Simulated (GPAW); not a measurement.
# Collinear magnetic orders of TbTe3 with GPAW

Aim: find out whether TbTe3 carries moments, and which collinear order costs least.

Calculated with GPAW 26.7.0; PBE with U = 6 eV on Tb f; plane waves with GPAW's PAW setups, scalar-relativistic.

## Step 1: Starting point

Symmetry: Cmcm, No. 63, orthorhombic system. Conventional cell: a = 4.337 Å, b = 26.331 Å, c = 4.339 Å, α = 90.00°, β = 90.00°, γ = 90.00°. Nearest to Tb lie 9 Te at 3.21 to 3.33 Å. Nearest to Te lie 4 Te at 3.07 Å and 2 Tb at 3.33 Å. Nearest to Te lie 5 Tb at 3.21 Å. Farther neighbours and most contacts between anions are not listed.

The cell comes from a database of computed structures and need not be the stable phase.

## Step 2: Run 1 (ferro ++)

Parallel moments need no larger cell; this start tests for a ferromagnetic state only. A Hubbard U of customary size acts on the open shell; it was not fitted to this crystal.

File order1.py:

```python
import json
import numpy as np
from ase import Atoms
from ase.parallel import paropen, parprint
from gpaw import GPAW

atoms = Atoms(['Tb', 'Tb', 'Te', 'Te', 'Te', 'Te', 'Te', 'Te'],
    cell=[[2.16849227, -13.16554245, 0.0],
         [2.16849227, 13.16554245, 0.0],
         [0.0, 0.0, 4.33865721]],
    scaled_positions=[[0.17121879, 0.82878121, 0.75],
         [0.82878121, 0.17121879, 0.25],
         [0.92464597, 0.07535403, 0.75],
         [0.07535403, 0.92464597, 0.25],
         [0.57533247, 0.42466753, 0.75],
         [0.42466753, 0.57533247, 0.25],
         [0.29318281, 0.7068172, 0.75],
         [0.7068172, 0.29318281, 0.25]],
    pbc=True,
    magmoms=[6.0, 6.0, 0.0, 0.0, 0.0, 0.0, 0.0, 0.0])
atoms.calc = GPAW(mode={'name': 'pw', 'ecut': 700},
    xc='PBE',
    kpts={'size': (6, 6, 6), 'gamma': True},
    occupations={'name': 'fermi-dirac', 'width': 0.1},
    convergence={'density': 1e-05, 'energy': 1e-05},
    maxiter=200,
    setups={'Tb': ':f,6.0'},
    symmetry={'tolerance': 1e-4},
    txt='order1.txt')
e = atoms.get_potential_energy(force_consistent=True)
res = {'free_energy': e, 'energy_sigma0': atoms.get_potential_energy(), 'fermi_energy': atoms.calc.get_fermi_level()}
res['moments'] = atoms.get_magnetic_moments().tolist()
res['total'] = atoms.get_magnetic_moment()
parprint('site moments (muB):', np.round(res['moments'], 3))
parprint(f"total moment: {res['total']:.3f} muB")
parprint(f'free energy: {e:.6f} eV')
atoms.calc.write('order1.gpw')
with paropen('results.json', 'w') as f:
    json.dump(res, f)
```

Run with:

```console
> OMP_NUM_THREADS=1 mpirun -n 4 gpaw python order1.py > order1.log
```

Numbers of over 12 decimals in the logs are rounded to 6 here.

Output:

```text
UserWarning: The angles between your unit-cell vectors are 90.0, 90.0 and 161.3 degrees.  Results may be wrong!  Please Niggli-reduce your unit-cell so that the angles are closer to 90 degrees:

  from ase.build import niggli_reduce
  niggli_reduce(atoms)

UserWarning: The angles between your unit-cell vectors are 90.0, 90.0 and 161.3 degrees.  Results may be wrong!  Please Niggli-reduce your unit-cell so that the angles are closer to 90 degrees:

  from ase.build import niggli_reduce
  niggli_reduce(atoms)

UserWarning: The angles between your unit-cell vectors are 90.0, 90.0 and 161.3 degrees.  Results may be wrong!  Please Niggli-reduce your unit-cell so that the angles are closer to 90 degrees:

  from ase.build import niggli_reduce
  niggli_reduce(atoms)

UserWarning: The angles between your unit-cell vectors are 90.0, 90.0 and 161.3 degrees.  Results may be wrong!  Please Niggli-reduce your unit-cell so that the angles are closer to 90 degrees:

  from ase.build import niggli_reduce
  niggli_reduce(atoms)

site moments (muB): [ 5.98   5.98  -0.012 -0.012 -0.012 -0.012 -0.037 -0.037]
total moment: 11.981 muB
free energy: -41.546427 eV

--- order1.txt ---
Input parameters:
  mode=PW(ecut=700),
  convergence={'density': 1e-05, 'energy': 1e-05},
  kpts=MonkhorstPack(size=(6, 6, 6), gamma=True),
  maxiter=200,
  occupations=Occupations(name='fermi-dirac', width=0.1),
  setups={'Tb': ':f,6.0'},
  symmetry=Symmetry(tolerance=0.0001),
  xc=XC(name='PBE')

Diagonalizing LCAO Hamiltonian
Converting LCAO to pw mode

                   Tb

                 Te  Te

             TeTe

       Te  Te

         Tb

Atoms  # Å, Bohr magnetons
|   | symbol |        x |          y |        z |    initial magnetic moments |
|---|--------|----------|------------|----------|-----------------------------|
| 0 |     Tb | 2.168492 |   8.657166 | 3.253993 | ( 0.0000,  0.0000,  6.0000) |
| 1 |     Tb | 2.168492 |  -8.657166 | 1.084664 | ( 0.0000,  0.0000,  6.0000) |
| 2 |     Te | 2.168492 | -11.181389 | 3.253993 | ( 0.0000,  0.0000,  0.0000) |
| 3 |     Te | 2.168492 |  11.181389 | 1.084664 | ( 0.0000,  0.0000,  0.0000) |
| 4 |     Te | 2.168492 |  -1.983586 | 3.253993 | ( 0.0000,  0.0000,  0.0000) |
| 5 |     Te | 2.168492 |   1.983586 | 1.084664 | ( 0.0000,  0.0000,  0.0000) |
| 6 |     Te | 2.168492 |   5.445721 | 3.253993 | ( 0.0000,  0.0000,  0.0000) |
| 7 |     Te | 2.168492 |  -5.445721 | 1.084664 | ( 0.0000,  0.0000,  0.0000) |

Unit cell  # Å
| periodic |        x |          y |        z |   lengths |     angles |
|----------|----------|------------|----------|-----------|------------|
|      yes | 2.168492 | -13.165542 | 0.000000 | 13.342933 |  90.000000 |
|      yes | 2.168492 |  13.165542 | 0.000000 | 13.342933 |  90.000000 |
|      yes | 0.000000 |   0.000000 | 4.338657 |  4.338657 | 161.293618 |

Number of symmetries: 4

BZ-sampling:
  Number of BZ points: 216
  Number of IBZ points: 68

  Monkhorst-Pack size: [6, 6, 6]
  Monkhorst-Pack shift: [0.083333, 0.083333, 0.083333]

K-points  # in reciprocal-cell coordinates
|     |                                coordinates |     weight |
|-----|--------------------------------------------|------------|
|   0 | (  0.00000000,   0.00000000,   0.00000000) | 0.00462963 |
|   1 | (  0.00000000,   0.00000000,   0.16666667) | 0.00925926 |
|   2 | (  0.00000000,   0.00000000,   0.33333333) | 0.00925926 |
|   3 | (  0.00000000,   0.00000000,   0.50000000) | 0.00462963 |
|   4 | (  0.16666667,  -0.16666667,  -0.33333333) | 0.00925926 |
|   5 | (  0.16666667,  -0.16666667,  -0.16666667) | 0.00925926 |
|   6 | (  0.16666667,  -0.16666667,   0.00000000) | 0.00925926 |
|   7 | (  0.16666667,  -0.16666667,   0.16666667) | 0.00925926 |
|   8 | (  0.16666667,  -0.16666667,   0.33333333) | 0.00925926 |
|   9 | (  0.16666667,  -0.16666667,   0.50000000) | 0.00925926 |
| ... |                                            |            |
|  67 | (  0.50000000,   0.50000000,   0.50000000) | 0.00462963 |

Plane wave coefficients: 10457
Cutoff: 700.0 eV

Spin-components: 2 (collinear spins)
Bands:           56
Projectors:      46
Spin-degeneracy: 1
Datatype:        complex128

Parallelization:
  kpt:    4
  domain: 1
  band:   1

Density:
  Valence electrons: 74.0
  Components: 2
  Grid points: [84 84 27]
  Charge: 0.0  # |e|

Potential:
  Grid points: [84 84 27]

species:
  Tb:
    name:    Terbium
    Z:       65.0
    valence: 19
    core:    46
    charge:  0.0  # [|e|]
    Hubbard: {U: 6.0,  # eV
              l: 3,
              scale: True}
    compensation charges:
      type: gauss
      rc: 0.35  # [Å]
      lmax: 2
    cutoffs:
      filter: 1.17  # [Å]
      core: 1.82  # [Å]
    projectors
    | kind |    occ | energy [eV] | rcut [Å] |
    |------|--------|-------------|----------|
    |   5s |  2.000 |     -47.485 |    1.164 |
    |   6s |  2.000 |      -3.705 |    1.164 |
    |   5p |  6.000 |     -24.831 |    1.164 |
    |   6p |  0.000 |      -1.172 |    1.164 |
    |   5d |  0.000 |      -1.301 |    1.164 |
    |   4f |  9.000 |      -3.024 |    1.164 |
    |    d |        |      25.911 |    1.164 |
    |    f |        |      24.187 |    1.164 |

    Using partial waves for Tb as LCAO basis

  Te:
    name:    Tellurium
    Z:       52.0
    valence: 6
    core:    46
    charge:  0.0  # [|e|]
    compensation charges:
      type: gauss
      rc: 0.36  # [Å]
      lmax: 2
    cutoffs:
      filter: 2.09  # [Å]
      core: 3.17  # [Å]
    projectors
    | kind |    occ | energy [eV] | rcut [Å] |
    |------|--------|-------------|----------|
    |   5s |  2.000 |     -15.089 |    1.180 |
    |   5p |  4.000 |      -5.955 |    1.196 |
    |    s |        |      12.123 |    1.180 |
    |    p |        |      21.256 |    1.196 |
    |    d |        |       0.000 |    1.238 |

    Using partial waves for Te as LCAO basis

Reference energy: -1745974.593837  # eV

eigensolver:
  PPCG
  Converge bands: occupied
  niter=2

density mixing:
  MSR1-Mixer
  Pratt-step length: 0.05
  Maximum mixing coefficient: 0.75
  Old densities: 10
  SVD Regularization: 0.005
  Good broyden scale: 1.0
  Trust region scale: 1.0
  Backstep threshold: 4.0
  History deletion threshold: 6.0
  Fourier metric: weight=20.0, sigma=0.015

occupation numbers:
  Fermi-Dirac:
    width: 0.1000  # eV

poisson solver:
  ecut: 5600.0  # eV

xc functional:
  name: PBE with 2 nearest neighbor stencil

convergence criteria:
- Maximum integral of absolute [dens]ity change: 1e-05 electrons / valence electron
- Maximum [total energy] change in last 3 cyles: 1e-05 eV / valence electron
- Maximum integral of absolute [eigenst]ate change: 4e-08 eV^2 / valence electron
maximum number of iterations: 200

SCF iterations
|iter     |      energy | eigst |  dens |  magmom |
|---------|-------------|-------|-------|---------|
|iter:   1|       0s |  -79.169831 | +0.31 |       | +11.6432|
|iter:   2|      77s |  -46.552226 | +0.60 | -0.31 | +11.0845|
|iter:   3|     155s |  -40.835739 | -0.89 | -0.79 | +11.2011|
|iter:   4|     232s |  -36.763381 | -0.64 | -0.83 | +11.4073|
|iter:   5|     311s |  -36.647247 | -2.20 | -1.12 | +11.4529|
|iter:   6|     389s |  -37.362463 | -1.35 | -1.16 | +11.8170|
|iter:   7|     465s |  -37.216827 | -2.09 | -1.09 | +11.9475|
|iter:   8|     540s |  -37.254431 | -2.05 | -1.27 | +12.1903|
|iter:   9|     615s |  -37.646142 | -2.25 | -1.67 | +12.2823|
|iter:  10|     691s |  -40.101220 | -2.51 | -1.60 | +12.2994|
|iter:  11|     768s |  -41.350096 | -2.55 | -1.87 | +12.2435|
|iter:  12|     844s |  -41.499932 | -3.01 | -2.04 | +12.1532|
|iter:  13|     919s |  -41.519637 | -3.42 | -2.21 | +12.1035|
|iter:  14|     995s |  -41.514345 | -3.64 | -2.35 | +12.0626|
|iter:  15|    1070s |  -41.509780 | -3.22 | -2.50 | +12.0057|
|iter:  16|    1148s |  -41.509386 | -4.22 | -2.77 | +11.9893|
|iter:  17|    1228s |  -41.510439 | -5.06 | -2.83 | +11.9896|
|iter:  18|    1307s |  -41.510663 | -5.23 | -2.96 | +11.9909|
|iter:  19|    1387s |  -41.509897 | -4.06 | -3.14 | +11.9819|
|iter:  20|    1467s |  -41.510114 | -4.65 | -3.26 | +11.9778|
|iter:  21|    1545s |  -41.510190c| -5.89 | -3.72 | +11.9800|
|iter:  22|    1622s |  -41.510217c| -6.75 | -4.13 | +11.9808|
|iter:  23|    1700s |  -41.510217c| -7.19 | -4.40 | +11.9811|
|iter:  24|    1777s |  -41.510221c| -7.68c| -4.72 | +11.9811|
|iter:  25|    1834s |  -41.510220c| -7.96c| -5.09c| +11.9811|

Converged in 25 steps
Energy contributions relative to reference atoms: (reference = -1745974.593837)

Energy contributions:
  Kinetic:         -86.032679
  Coulomb:          70.715903
  Zero:              4.603251
  External:          0.000000
  Xc:              -30.760489
  Entropy:          -0.072414
  Spinorbit:         0.000000
  ----------------------------
  Free energy:     -41.546427
  Extrapolated:    -41.510220

dipole moment: (-0.000369, -0.000000, -0.000370)  # |e|*Ang

Total magnetic moment: (0.000000, 0.000000, 11.981115)

Local magnetic moments
|        x |        y |         z |
|----------|----------|-----------|
| 0.000000 | 0.000000 |  5.979764 |  # Tb   0
| 0.000000 | 0.000000 |  5.979764 |  # Tb   1
| 0.000000 | 0.000000 | -0.011885 |  # Te   2
| 0.000000 | 0.000000 | -0.011885 |  # Te   3
| 0.000000 | 0.000000 | -0.011933 |  # Te   4
| 0.000000 | 0.000000 | -0.011933 |  # Te   5
| 0.000000 | 0.000000 | -0.036890 |  # Te   6
| 0.000000 | 0.000000 | -0.036890 |  # Te   7

Fermi level: 6.876
Eigenvalues  # (at kpt = [0.000, 0.000, 0.000])
| band index |      eig [eV] | occ [0-1] |      eig [eV] | occ [0-1] |
|------------|---------------|-----------|---------------|-----------|
|          0 |       -40.092 |     1.000 |       -37.376 |     1.000 |
|        ... |               |           |               |           |
|         28 |         2.408 |     1.000 |         6.630 |     0.921 |
|         29 |         2.899 |     1.000 |         6.632 |     0.920 |
|         30 |         2.903 |     1.000 |         8.627 |     0.000 |
|         31 |         3.035 |     1.000 |         8.799 |     0.000 |
|         32 |         3.039 |     1.000 |         8.818 |     0.000 |
|         33 |         3.344 |     1.000 |         8.833 |     0.000 |
|         34 |         4.146 |     1.000 |         8.840 |     0.000 |
|         35 |         5.038 |     1.000 |         8.843 |     0.000 |
|         36 |         5.042 |     1.000 |         8.850 |     0.000 |
|         37 |         6.084 |     1.000 |         8.864 |     0.000 |
|         38 |         6.190 |     0.999 |         8.989 |     0.000 |
|         39 |         6.396 |     0.992 |         9.105 |     0.000 |
|         40 |         6.731 |     0.811 |         9.106 |     0.000 |
|         41 |         6.733 |     0.808 |         9.258 |     0.000 |
|         42 |         8.438 |     0.000 |         9.295 |     0.000 |
|         43 |         8.701 |     0.000 |         9.298 |     0.000 |
|        ... |               |           |               |           |
|         55 |        10.508 |     0.000 |        10.702 |     0.000 |

No gap
No difference between direct/indirect transitions
```

Elapsed: 32 min, on 4 MPI ranks of Arm Neoverse V2, shared host; peak memory 4.1 GiB.

The program warns that the cell vectors are strongly skewed. A reduced cell would be the safer input.

Spin moment in the augmentation sphere by atom:

```
atom  spin moment in the augmentation sphere (μB)
 Tb1                                         5.98
 Tb2                                         5.98
 Te3                                        -0.01
 Te4                                        -0.01
 Te5                                        -0.01
 Te6                                        -0.01
 Te7                                        -0.04
 Te8                                        -0.04
```

Read from the output:

```yaml
magnetization: 11.98 μB
final_state: ferromagnetic
```

After 25 cycles the largest moment stands at 5.98 μB.

[end of part 1 of 2]

[Logs and program files are shortened in this print: banners, set-up blocks, solver, clock and traceback lines can be left out without a mark of their own.]

[Logs are printed without paths, hosts, clocks, repeated set-up lines and the standing remarks that a program may print on its own settings, such as how far it seeks lower states.]

[Hosts, paths, dates, database ids (printed as entryN), source tags and the programs' standing remarks are cut or masked in the printed files.]

[Where a cell is said to come from a database of computed structures, the database is the Materials Project.]
